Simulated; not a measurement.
Entries from a set of simulations; values are calculated unless marked as measured.

## Quasiparticle gap of SiO2 (P2_1)

The structure is monoclinic, space group P2_1 (No. 4). Conventional cell: a = 4.931 Å, b = 8.180 Å, c = 5.005 Å, α = 90.00°, β = 118.37°, γ = 90.00°. Nearest to Si lie 4 O at 1.60 to 1.61 Å. Nearest to Si lie 4 O at 1.60 to 1.62 Å. Nearest to O lie 2 Si at 1.61 to 1.62 Å. Nearest to O lie 2 Si at 1.60 Å. O has 2 Si at 1.61 Å nearest. O has 2 Si at 1.61 Å nearest. Farther neighbours and most contacts between anions are not listed.

```
Si O
1.0
     4.93078    0.00000    0.00000
     0.00000    8.17971    0.00000
    -2.37805    0.00000    4.40403
Si O
4 8
Cartesian
  2.0360 7.6708 1.5392
  2.9489 4.6106 1.3486
  0.5168 3.5809 2.8649
  -0.3962 0.5207 3.0554
  0.8211 7.7402 2.5993
  2.4730 6.1404 1.3628
  -0.7321 4.4613 2.3522
  1.0352 4.1822 4.2694
  1.7316 3.6503 1.8047
  0.0798 2.0506 3.0412
  3.2849 0.3715 2.0518
  1.5175 0.0923 0.1346
```

- method: DFT, LDA, plane waves, PAW; PAW set soft_1 (and 1 further level or step)
- program: unnamed code
- settings of one run: cutoff 420 eV, 6×4×6 k-mesh, smearing width 0.02 eV, PAW set soft 1
- cost: 2 runs, 2.6 min in all on 1 × NVIDIA H100 80GB HBM3 (shared by 6 runs) with 3 threads of AMD EPYC 7R13 (Zen 3), shared host (the runs of this entry)
- notes: The cell and positions are those that the Materials Project relaxed with its own functionals (PBE, PBE+U or r2SCAN), kept fixed. With the 2×2×2 mesh in place of the 4×2×4 mesh and all else as in the G0W0@LDA row with 484 bands, the gap differs by 8.540 − 8.524 = +0.016 eV, and that of the start by 5.510 − 5.511 = −0.001 eV; an edge lies at another k point, so this need not be the shift of one pair of states.
- LDA gap over mesh and path: 5.510 eV, from k = (0.000, 0.000, 0.100) to k = Γ, and equal within 1 meV to the least direct gap at k = Γ
- G0W0@LDA gap over all 20 irreducible mesh points: 8.733 eV, direct, at k = Γ
- GW settings: 4×2×4 mesh, 974 empty bands, screening to 180 eV, PAW set soft_1 files
- known limits: finite bands, screening cutoff and k mesh; no spin-orbit coupling in G0W0

Over all 20 irreducible mesh points the G0W0 gap is 8.733 eV, direct, at k = Γ. The LDA gap of this run on the mesh is 5.511 eV. The two states that bound the G0W0 gap lie that far apart at the start, so the correction of the gap is 8.733 − 5.511 = +3.222 eV. The valence state moves by −1.105 − 0.723 = −1.828 eV and the conduction state by 7.627 − 6.234 = +1.393 eV, on the run's own scale; how far single levels stand from their limit in bands is not shown.

[Paths, hosts, dates, memory and timing lines, banners, echoed tables and standing remarks are left out of the program output.]

[Logs are printed without paths, hosts, clocks, repeated set-up lines and the standing remarks that a program may print on its own settings, such as how far it seeks lower states.]

[Runs of the session that timed out or met a known fault of the program may be left out.]

[Cells called generated may have been cut or substituted from an entry of the Crystallography Open Database or the Materials Project.]

[Hosts, paths, dates, database ids (printed as entryN), source tags and the programs' standing remarks are cut or masked in the printed files.]
